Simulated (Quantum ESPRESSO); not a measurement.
# Monolayer GeSe, strain +4 %: surface electronic structure, part 3 of 6

How far below the vacuum do the levels of monolayer GeSe, strain +4 % lie, and where along the normal do they sit?

Quantum ESPRESSO 7.5; DFT, PBEsol, plane waves, ultrasoft GBRV pseudopotentials, scalar-relativistic.

So far: Set-up; Relaxation; Self-consistent run; Planar potential and vacuum level.

### Step 5. Projected DOS and spectra

projwfc.x splits the states by atom and shell, which the spectra need, since each shell has its own cross section.

projwfc.in

```
&projwfc
  prefix = 'pes'
  outdir = './tmp'
  filpdos = 'pes'
  ngauss = 0
  degauss = 0.00882
  DeltaE = 0.05
  Emin = -30.61
  Emax = 11.39
/
```

Run with:

```
$ OMP_NUM_THREADS=1 mpirun -n 4 projwfc.x -in projwfc.in > projwfc.out
```

The program printed:

```text
[banner, memory and clock lines left out]
Program PROJWFC v.7.5 starts

          URL

     ./tmp/pes.save/

     IMPORTANT: XC functional enforced from input :
     Exchange-correlation= PBESOL
                           (   1   4  10   8   0   0   0)
     Any further DFT definition will be discarded
     Please, verify this is what you really want

     negative rho (up, down):  4.023E-04 0.000E+00

     Gaussian broadening (read from input): ngauss,degauss=   0    0.008820

     Calling projwave ....
     one sub-group per band group will be used

     linear algebra parallelized on   4 procs

  Problem Sizes
  natomwfc =           26
  nx       =           13
  nbnd     =           28
  nkstot   =           20
  npwx     =         2432
  nkb      =           72

     Atomic states used for projection
     (read from pseudopotential files):

     state #   1: atom   1 (Ge ), wfc  1 (l=2 m= 1)
     state #   2: atom   1 (Ge ), wfc  1 (l=2 m= 2)
     state #   3: atom   1 (Ge ), wfc  1 (l=2 m= 3)
     state #   4: atom   1 (Ge ), wfc  1 (l=2 m= 4)
     state #   5: atom   1 (Ge ), wfc  1 (l=2 m= 5)
     state #   6: atom   1 (Ge ), wfc  2 (l=0 m= 1)
     state #   7: atom   1 (Ge ), wfc  3 (l=1 m= 1)
     state #   8: atom   1 (Ge ), wfc  3 (l=1 m= 2)
     state #   9: atom   1 (Ge ), wfc  3 (l=1 m= 3)
     state #  10: atom   2 (Se ), wfc  1 (l=0 m= 1)
     state #  11: atom   2 (Se ), wfc  2 (l=1 m= 1)
     state #  12: atom   2 (Se ), wfc  2 (l=1 m= 2)
     state #  13: atom   2 (Se ), wfc  2 (l=1 m= 3)
     state #  14: atom   3 (Se ), wfc  1 (l=0 m= 1)
     state #  15: atom   3 (Se ), wfc  2 (l=1 m= 1)
     state #  16: atom   3 (Se ), wfc  2 (l=1 m= 2)
     state #  17: atom   3 (Se ), wfc  2 (l=1 m= 3)
     state #  18: atom   4 (Ge ), wfc  1 (l=2 m= 1)
     state #  19: atom   4 (Ge ), wfc  1 (l=2 m= 2)
     state #  20: atom   4 (Ge ), wfc  1 (l=2 m= 3)
     state #  21: atom   4 (Ge ), wfc  1 (l=2 m= 4)
     state #  22: atom   4 (Ge ), wfc  1 (l=2 m= 5)
     state #  23: atom   4 (Ge ), wfc  2 (l=0 m= 1)
     state #  24: atom   4 (Ge ), wfc  3 (l=1 m= 1)
     state #  25: atom   4 (Ge ), wfc  3 (l=1 m= 2)
     state #  26: atom   4 (Ge ), wfc  3 (l=1 m= 3)

 k =   0.0000000000  0.0000000000  0.0000000000
==== e(   1) =   -25.83917 eV ====
     psi = 0.454*[#   5]+0.454*[#  22]+0.046*[#   2]+0.046*[#  19]
    |psi|^2 = 1.000
==== e(   2) =   -25.83890 eV ====
     psi = 0.303*[#   4]+0.303*[#  21]+0.105*[#   1]+0.105*[#  18]+0.091*[#   3]
          +0.091*[#  20]
    |psi|^2 = 1.000
==== e(   3) =   -25.83594 eV ====
     psi = 0.441*[#   5]+0.441*[#  22]+0.059*[#   2]+0.059*[#  19]
    |psi|^2 = 1.000
==== e(   4) =   -25.83391 eV ====
     psi = 0.376*[#   4]+0.376*[#  21]+0.066*[#   3]+0.066*[#  20]+0.058*[#   1]
          +0.058*[#  18]
    |psi|^2 = 1.000
==== e(   5) =   -25.81745 eV ====
     psi = 0.298*[#   1]+0.298*[#  18]+0.173*[#   4]+0.173*[#  21]+0.029*[#   3]
          +0.029*[#  20]
    |psi|^2 = 1.000
==== e(   6) =   -25.80970 eV ====
     psi = 0.345*[#   1]+0.345*[#  18]+0.105*[#   4]+0.105*[#  21]+0.050*[#   3]
          +0.050*[#  20]
    |psi|^2 = 1.000
==== e(   7) =   -25.80293 eV ====
     psi = 0.441*[#   2]+0.441*[#  19]+0.059*[#   5]+0.059*[#  22]
    |psi|^2 = 1.000
==== e(   8) =   -25.79918 eV ====
     psi = 0.454*[#   2]+0.454*[#  19]+0.046*[#   5]+0.046*[#  22]
    |psi|^2 = 1.000
==== e(   9) =   -25.79620 eV ====
     psi = 0.379*[#   3]+0.379*[#  20]+0.097*[#   1]+0.097*[#  18]+0.024*[#   4]
          +0.024*[#  21]
    |psi|^2 = 1.000
==== e(  10) =   -25.79179 eV ====
     psi = 0.384*[#   3]+0.384*[#  20]+0.097*[#   1]+0.097*[#  18]+0.019*[#   4]
          +0.019*[#  21]
    |psi|^2 = 1.000
==== e(  11) =   -15.33501 eV ====
     psi = 0.341*[#  10]+0.341*[#  14]+0.120*[#   6]+0.120*[#  23]+0.028*[#   7]
          +0.028*[#  24]+0.007*[#  11]+0.007*[#  15]+0.003*[#   9]+0.003*[#  26]

    |psi|^2 = 0.999
==== e(  12) =   -13.97520 eV ====
     psi = 0.430*[#  10]+0.430*[#  14]+0.030*[#   7]+0.030*[#  24]+0.020*[#   6]
          +0.020*[#  23]+0.017*[#   9]+0.017*[#  26]
    |psi|^2 = 0.998
==== e(  13) =    -9.03022 eV ====
     psi = 0.378*[#   6]+0.378*[#  23]+0.054*[#  11]+0.054*[#  15]+0.044*[#  13]
          +0.044*[#  17]+0.021*[#  10]+0.021*[#  14]
    |psi|^2 = 0.997
==== e(  14) =    -7.20024 eV ====
     psi = 0.260*[#   6]+0.260*[#  23]+0.133*[#  10]+0.133*[#  14]+0.088*[#  11]
          +0.088*[#  15]+0.008*[#  13]+0.008*[#  17]+0.006*[#   7]+0.006*[#  24]
          +0.005*[#   9]+0.005*[#  26]
    |psi|^2 = 0.998
==== e(  15) =    -5.28029 eV ====
     psi = 0.180*[#  11]+0.180*[#  15]+0.159*[#   7]+0.159*[#  24]+0.075*[#   6]
          +0.075*[#  23]+0.063*[#  13]+0.063*[#  17]+0.015*[#   9]+0.015*[#  26]

    |psi|^2 = 0.986
==== e(  16) =    -4.71049 eV ====
     psi = 0.268*[#  13]+0.268*[#  17]+0.148*[#   9]+0.148*[#  26]+0.054*[#  11]
          +0.054*[#  15]+0.016*[#   7]+0.016*[#  24]+0.009*[#   6]+0.009*[#  23]
          +0.001*[#  10]+0.001*[#  14]
    |psi|^2 = 0.992
[...]
psi = 0.337*[#  12]+0.337*[#  16]+0.160*[#   8]+0.160*[#  25]
[...]
psi = 0.399*[#  12]+0.399*[#  16]+0.097*[#   8]+0.097*[#  25]
[...]
psi = 0.326*[#  13]+0.326*[#  17]+0.086*[#   9]+0.086*[#  26]+0.035*[#   6]
          +0.035*[#  23]+0.029*[#  11]+0.029*[#  15]+0.019*[#   7]+0.019*[#  24]

[...]
psi = 0.362*[#  11]+0.362*[#  15]+0.064*[#   6]+0.064*[#  23]+0.047*[#   7]
          +0.047*[#  24]+0.011*[#  13]+0.011*[#  17]+0.008*[#   9]+0.008*[#  26]
          +0.004*[#  10]+0.004*[#  14]
[...]
psi = 0.393*[#   7]+0.393*[#  24]+0.028*[#  10]+0.028*[#  14]+0.022*[#  11]
          +0.022*[#  15]+0.015*[#  13]+0.015*[#  17]+0.014*[#   6]+0.014*[#  23]
          +0.008*[#   9]+0.008*[#  26]
[...]
psi = 0.216*[#   9]+0.216*[#  26]+0.101*[#  13]+0.101*[#  17]+0.008*[#  10]
          +0.008*[#  14]+0.007*[#   6]+0.007*[#  23]
[...]
+0.011*[#  14]+0.008*[#   7]+0.008*[#  24]+0.005*[#   6]+0.005*[#  23]
          +0.001*[#  11]+0.001*[#  15]
[...]
psi = 0.393*[#   8]+0.393*[#  25]+0.097*[#  12]+0.097*[#  16]
[...]
+0.004*[#  26]
[...]
psi = 0.003*[#   7]+0.003*[#  24]
[...]
+0.006*[#  14]+0.005*[#   9]+0.005*[#  26]+0.002*[#   6]+0.002*[#  23]

[...]
psi = 0.331*[#   8]+0.331*[#  25]+0.161*[#  12]+0.161*[#  16]
[...]
k =   0.0000000000  0.1453576686  0.0000000000
[...]
+0.009*[#   6]+0.009*[#  23]+0.003*[#   7]+0.003*[#  24]
[...]
+0.002*[#   9]+0.002*[#  26]+0.001*[#   7]+0.001*[#  24]
[...]
+0.021*[#   7]+0.021*[#  24]+0.018*[#  11]+0.018*[#  15]
[...]
+0.007*[#  11]+0.007*[#  15]+0.005*[#  12]+0.005*[#  16]
[...]
+0.006*[#  26]+0.002*[#   8]+0.002*[#  25]
[...]
+0.003*[#   6]+0.003*[#  23]+0.003*[#   7]+0.003*[#  24]
[...]
psi = 0.003*[#   7]+0.003*[#  24]+0.001*[#  11]+0.001*[#  15]
[...]
k =   0.1250000000  0.1453576686  0.0000000000
[...]
psi = 0.452*[#   5]+0.452*[#  22]+0.045*[#   2]+0.045*[#  19]
[...]
+0.060*[#  18]+0.001*[#   5]+0.001*[#  22]
[...]
+0.032*[#  20]+0.002*[#   2]+0.002*[#  19]
[...]
+0.049*[#  20]+0.001*[#   2]+0.001*[#  19]
[...]
+0.025*[#  21]+0.002*[#   2]+0.002*[#  19]
[...]
+0.020*[#  21]+0.002*[#   2]+0.002*[#  19]
[...]
+0.006*[#   7]+0.006*[#  24]+0.005*[#   9]+0.005*[#  26]
[...]
+0.011*[#   9]+0.011*[#  26]+0.001*[#   8]+0.001*[#  25]
[...]
+0.013*[#  10]+0.013*[#  14]+0.005*[#   7]+0.005*[#  24]
[...]
+0.002*[#  25]+0.002*[#  10]+0.002*[#  14]+0.002*[#  23]
[...]
+0.006*[#   6]+0.006*[#  23]+0.003*[#   8]+0.003*[#  25]
[...]
k =   0.1250000000  0.2907153373  0.0000000000
[...]
+0.036*[#  20]+0.003*[#   2]+0.003*[#  19]
[...]
+0.047*[#  20]+0.003*[#   2]+0.003*[#  19]
[...]
+0.006*[#  18]+0.001*[#   3]+0.001*[#  20]
[...]
+0.006*[#  18]+0.001*[#   3]+0.001*[#  20]
[...]
+0.012*[#  10]+0.012*[#  14]+0.002*[#  12]+0.002*[#  16]
[...]
+0.005*[#  11]+0.005*[#  15]+0.001*[#  10]+0.001*[#  14]
[...]
+0.010*[#  10]+0.010*[#  14]+0.004*[#   8]+0.004*[#  25]
[...]
psi = 0.002*[#  11]+0.002*[#  15]
[...]
k =   0.1250000000 -0.4360730059  0.0000000000
[...]
+0.004*[#   8]+0.004*[#  25]+0.003*[#  11]+0.003*[#  15]
[...]
+0.004*[#   8]+0.004*[#  25]+0.003*[#  11]+0.003*[#  15]
[...]
psi = 0.003*[#   9]+0.003*[#  26]+0.001*[#   7]+0.001*[#  24]
[...]
psi = 0.003*[#   9]+0.003*[#  26]+0.001*[#   7]+0.001*[#  24]
[...]
k =   0.2500000000  0.0000000000  0.0000000000
[...]
k =   0.2500000000  0.1453576686  0.0000000000
[...]
k =   0.2500000000  0.2907153373  0.0000000000
[...]
psi = 0.002*[#   7]+0.002*[#  11]+0.002*[#  15]+0.002*[#  24]
[...]
k =   0.2500000000 -0.4360730059  0.0000000000
[...]
psi = 0.004*[#   8]+0.004*[#  25]+0.002*[#   9]+0.002*[#  26]
[...]
psi = 0.004*[#   8]+0.004*[#  25]+0.002*[#   9]+0.002*[#  26]
[...]
k =   0.3750000000  0.0000000000  0.0000000000
[...]
k =   0.3750000000  0.1453576686  0.0000000000
[...]
+0.004*[#  10]+0.004*[#  14]+0.002*[#   8]+0.002*[#  25]
[...]
psi = 0.001*[#   7]+0.001*[#  11]+0.001*[#  15]+0.001*[#  24]
[...]
k =   0.3750000000  0.2907153373  0.0000000000
[...]
+0.003*[#  11]+0.003*[#  15]+0.003*[#  12]+0.003*[#  16]
[...]
+0.001*[#  11]+0.001*[#  15]
[...]
+0.018*[#  12]+0.018*[#  16]+0.011*[#   6]+0.011*[#  23]
[...]
+0.004*[#  10]+0.004*[#  14]+0.003*[#   7]+0.003*[#  24]
[...]
k =   0.3750000000 -0.4360730059  0.0000000000
[...]
+0.044*[#  20]+0.028*[#   2]+0.028*[#  19]
[...]
+0.044*[#  20]+0.028*[#   2]+0.028*[#  19]
[...]
+0.043*[#  18]+0.002*[#   3]+0.002*[#  20]
[...]
+0.043*[#  18]+0.002*[#   3]+0.002*[#  20]
[...]
+0.029*[#  21]+0.017*[#   2]+0.017*[#  19]
[...]
+0.029*[#  21]+0.017*[#   2]+0.017*[#  19]
[...]
+0.002*[#  11]+0.002*[#  15]
[...]
+0.002*[#  11]+0.002*[#  15]
[...]
k =  -0.5000000000  0.0000000000  0.0000000000
[...]
+0.032*[#  21]+0.001*[#   5]+0.001*[#  22]
[...]
+0.032*[#  21]+0.001*[#   5]+0.001*[#  22]
[...]
+0.002*[#  11]+0.002*[#  15]
[...]
+0.002*[#  11]+0.002*[#  15]
[...]
+0.003*[#  13]+0.003*[#  17]
[...]
+0.003*[#  13]+0.003*[#  17]
[...]
+0.008*[#   7]+0.008*[#  24]+0.008*[#  12]+0.008*[#  16]
[...]
+0.008*[#   7]+0.008*[#  24]+0.008*[#  12]+0.008*[#  16]
[...]
+0.007*[#  14]
[...]
+0.007*[#  14]
[...]
+0.001*[#  26]
[...]
+0.001*[#  26]
[...]
+0.012*[#   6]+0.012*[#  23]+0.002*[#  10]+0.002*[#  14]
[...]
+0.012*[#   6]+0.012*[#  23]+0.002*[#  10]+0.002*[#  14]
[...]
+0.004*[#  16]
[...]
+0.004*[#  16]
[...]
psi = 0.003*[#   8]+0.003*[#  25]
[...]
psi = 0.003*[#   8]+0.003*[#  25]
[...]
k =  -0.5000000000  0.1453576686  0.0000000000
[...]
+0.009*[#  20]+0.008*[#   1]+0.008*[#  18]+0.005*[#   4]+0.005*[#  21]

[...]
+0.056*[#  18]+0.012*[#   5]+0.012*[#  22]+0.008*[#   2]+0.008*[#  19]

    |psi|^2 = 1.000
==== e(   4) =   -25.83071 eV ====
     psi = 0.332*[#   4]+0.332*[#  21]+0.092*[#   3]+0.092*[#  20]+0.056*[#   1]
          +0.056*[#  18]+0.012*[#   5]+0.012*[#  22]+0.008*[#   2]+0.008*[#  19]

    |psi|^2 = 1.000
==== e(   5) =   -25.81294 eV ====
     psi = 0.311*[#   1]+0.311*[#  18]+0.131*[#   4]+0.131*[#  21]+0.043*[#   3]
          +0.043*[#  20]+0.012*[#   2]+0.012*[#  19]+0.002*[#   5]+0.002*[#  22]

    |psi|^2 = 1.000
==== e(   6) =   -25.81294 eV ====
     psi = 0.311*[#   1]+0.311*[#  18]+0.131*[#   4]+0.131*[#  21]+0.043*[#   3]
          +0.043*[#  20]+0.012*[#   2]+0.012*[#  19]+0.002*[#   5]+0.002*[#  22]

    |psi|^2 = 1.000
==== e(   7) =   -25.80271 eV ====
     psi = 0.436*[#   2]+0.436*[#  19]+0.046*[#   5]+0.046*[#  22]+0.016*[#   1]
          +0.016*[#  18]
    |psi|^2 = 1.000
==== e(   8) =   -25.80271 eV ====
     psi = 0.436*[#   2]+0.436*[#  19]+0.046*[#   5]+0.046*[#  22]+0.016*[#   1]
          +0.016*[#  18]
    |psi|^2 = 1.000
==== e(   9) =   -25.79228 eV ====
     psi = 0.355*[#   3]+0.355*[#  20]+0.107*[#   1]+0.107*[#  18]+0.032*[#   4]
          +0.032*[#  21]+0.005*[#   2]+0.005*[#  19]+0.001*[#   5]+0.001*[#  22]

    |psi|^2 = 1.000
==== e(  10) =   -25.79228 eV ====
     psi = 0.355*[#   3]+0.355*[#  20]+0.107*[#   1]+0.107*[#  18]+0.032*[#   4]
          +0.032*[#  21]+0.005*[#   2]+0.005*[#  19]+0.001*[#   5]+0.001*[#  22]

    |psi|^2 = 1.000
==== e(  11) =   -14.15664 eV ====
     psi = 0.394*[#  10]+0.394*[#  14]+0.054*[#   8]+0.054*[#  25]+0.024*[#   6]
          +0.024*[#  23]+0.021*[#   7]+0.021*[#  24]+0.003*[#  12]+0.003*[#  16]
          +0.002*[#  11]+0.002*[#  15]
    |psi|^
```

Elapsed: 1.3 s, on 4 MPI ranks of Arm Neoverse V1, shared host.

Numbers from this step:

```
zero of energy                                 : valence-band maximum
gap from the DOS mesh                          : 1.537 eV
share of occupied states in no projected shell : 0.0032 of the occupied states in the window
```

The DOS has structure finer than the step of the table below, so its rows give means over 1 eV, whole bins alone (the curve runs from -24.5 to 4.97 eV). Peaks (eV: height): total -24.1: 80.8; Se 4p -3.2: 2.7, -2.2: 3.11, -1.8: 2.9, -0.5: 2.57; Ge 4p 2.3: 4.04, 3.1: 3.04, 3.5: 3.63, 3.8: 2.81; Ge 4s -7.6: 3.5, -0.8: 0.73; Se 4s -12.3: 4.92.

DOS against E, zero at the valence-band maximum; means over each step; values in states/eV/cell:

```
E (eV)   total    Se 4p    Ge 4p    Ge 4s    Se 4s    Ge 3d
   -24    20.0  0.00412   5.8e-4   3.8e-5  0.00310     20.0
   -23       0        0        0        0        0        0
   -22       0        0        0        0        0        0
   -21       0        0        0        0        0        0
   -20       0        0        0        0        0        0
   -19       0        0        0        0        0        0
   -18       0        0        0        0        0        0
   -17       0        0        0        0        0        0
   -16       0        0        0        0        0        0
   -15       0        0        0        0        0        0
   -14   0.250  0.00510   0.0227   0.0531    0.169        0
   -13    2.08   0.0379    0.284    0.223     1.53  0.00138
   -12    1.67  0.00842    0.208   0.0536     1.40  0.00196
   -11       0        0        0        0        0        0
   -10       0        0        0        0        0        0
    -9       0        0        0        0        0        0
    -8    1.85    0.494   0.0329     1.25   0.0668   1.9e-4
    -7    1.66    0.425   0.0373     1.01    0.185   2.4e-4
    -6   0.473    0.107  0.00942    0.252    0.104        0
    -5  0.0161  0.00383  0.00110  0.00737  0.00375        0
    -4    1.43    0.808    0.529   0.0645   0.0171   3.8e-4
    -3    3.43     2.15     1.10    0.107   0.0355  0.00119
    -2    2.96     2.19    0.662   0.0474   0.0410  0.00112
    -1    2.93     1.61    0.817    0.450   0.0248   4.1e-4
     0    1.25    0.746    0.262    0.207   0.0137   2.3e-4
     1  0.0522  0.00391   0.0406   5.1e-4  0.00530        0
     2    2.69    0.461     1.85   0.0786    0.186   1.6e-4
     3    3.39    0.798     2.16   0.0709   0.0935   2.3e-4
     4    3.17    0.897     1.91   0.0486   0.0534   2.1e-4
```

Sums over each group's atoms; a table of it gives point samples, which can step over narrow peaks. The DOS of the group by E, zero at the valence-band maximum; 7 of 10 lines; values in states/eV:

```
E (eV)  layer 1: Se 4p  layer 2: Se 4p  layer 1: Ge 4p  layer 2: Ge 4p  layer 1: Ge 4s  layer 2: Ge 4s  layer 1: Se 4s
   -24         0.00333         0.00333          4.8e-4          4.8e-4          3.1e-5          3.1e-5         0.00237
   -23               0               0               0               0               0               0               0
   -22               0               0               0               0               0               0               0
   -21               0               0               0               0               0               0               0
   -20               0               0               0               0               0               0               0
   -19               0               0               0               0               0               0               0
   -18               0               0               0               0               0               0               0
   -17               0               0               0               0               0               0               0
   -16               0               0               0               0               0               0               0
   -15               0               0               0               0               0               0               0
   -14          1.1e-4          1.1e-4          4.7e-4          4.7e-4         0.00163         0.00163         0.00473
   -13          0.0187          0.0187           0.125           0.125           0.100           0.100           0.615
   -12          3.3e-4          3.3e-4          0.0175          0.0175         0.00188         0.00188           0.114
   -11               0               0               0               0               0               0               0
   -10               0               0               0               0               0               0               0
    -9               0               0               0               0               0               0               0
    -8           0.139           0.139         0.00605         0.00605           0.340           0.340         0.00957
    -7           0.177           0.177          0.0143          0.0143           0.381           0.381          0.0961
    -6          0.0717          0.0717         0.00836         0.00836           0.167           0.167          0.0700
    -5               0               0               0               0               0               0               0
    -4           0.436           0.436           0.295           0.295          0.0334          0.0334          0.0110
    -3            1.28            1.28           0.628           0.628          0.0460          0.0460          0.0200
    -2            1.20            1.20           0.357           0.357          0.0191          0.0191          0.0191
    -1           0.861           0.861           0.502           0.502           0.276           0.276          0.0143
     0           0.180           0.180          0.0346          0.0346          0.0482          0.0482         0.00198
     1               0               0          6.8e-6          6.8e-6               0               0               0
     2           0.226           0.226            1.01            1.01          0.0386          0.0386           0.105
     3           0.400           0.400            1.12            1.12          0.0365          0.0365          0.0385
     4           0.353           0.353           0.777           0.777          0.0168          0.0168          0.0214
```

Simulated valence spectra by photon energy, shown to 13 eV, since a deeper line would dwarf them at some energies; the 100 % can be that line's tail at the edge; this run's widths, added to any smearing of the DOS itself: Gaussian 0.3 eV, Lorentzian 0.2 eV plus 0.08 an eV of depth. The intensity by binding energy, zero at the valence-band maximum; values in % of the maximum within 13 eV:

```
binding energy (eV)  21.2 eV  60 eV  150 eV  1486.7 eV  9251.7 eV
                 -1     3.09   6.10    9.81       4.52       2.27
                  0     29.6   32.2    31.6       33.3       19.4
                  1     78.7   80.5    72.2       87.4       50.5
                  2     98.2   76.0    72.8       90.2       41.0
                  3     97.8   79.0    76.0       92.8       42.8
                  4     42.0   39.9    41.8       43.5       21.5
                  5     7.61   16.5    21.4       13.3       9.25
                  6     7.93   33.3    33.8       26.2       25.9
                  7     16.4   69.0    59.8       55.8       57.7
                  8     15.0   64.3    57.5       51.0       51.9
                  9     2.87   20.5    28.7       13.5       12.0
                 10     1.23   18.4    29.5       11.3       9.92
                 11    0.733   26.9    38.6       18.2       18.6
                 12        -   71.8    76.4       57.5       68.9
```

[end of part 3 of 6]

[Logs are printed without paths, hosts, clocks, repeated set-up lines and the standing remarks that a program may print on its own settings, such as how far it seeks lower states.]

[Hosts, paths, dates, database ids (printed as entryN), source tags and the programs' standing remarks are cut or masked in the printed files.]

[Maps of the electrostatic potential energy from the unnamed code leave out the sawtooth potential of an applied field or a dipole correction, so their vacuum need not be flat; work functions include it.]
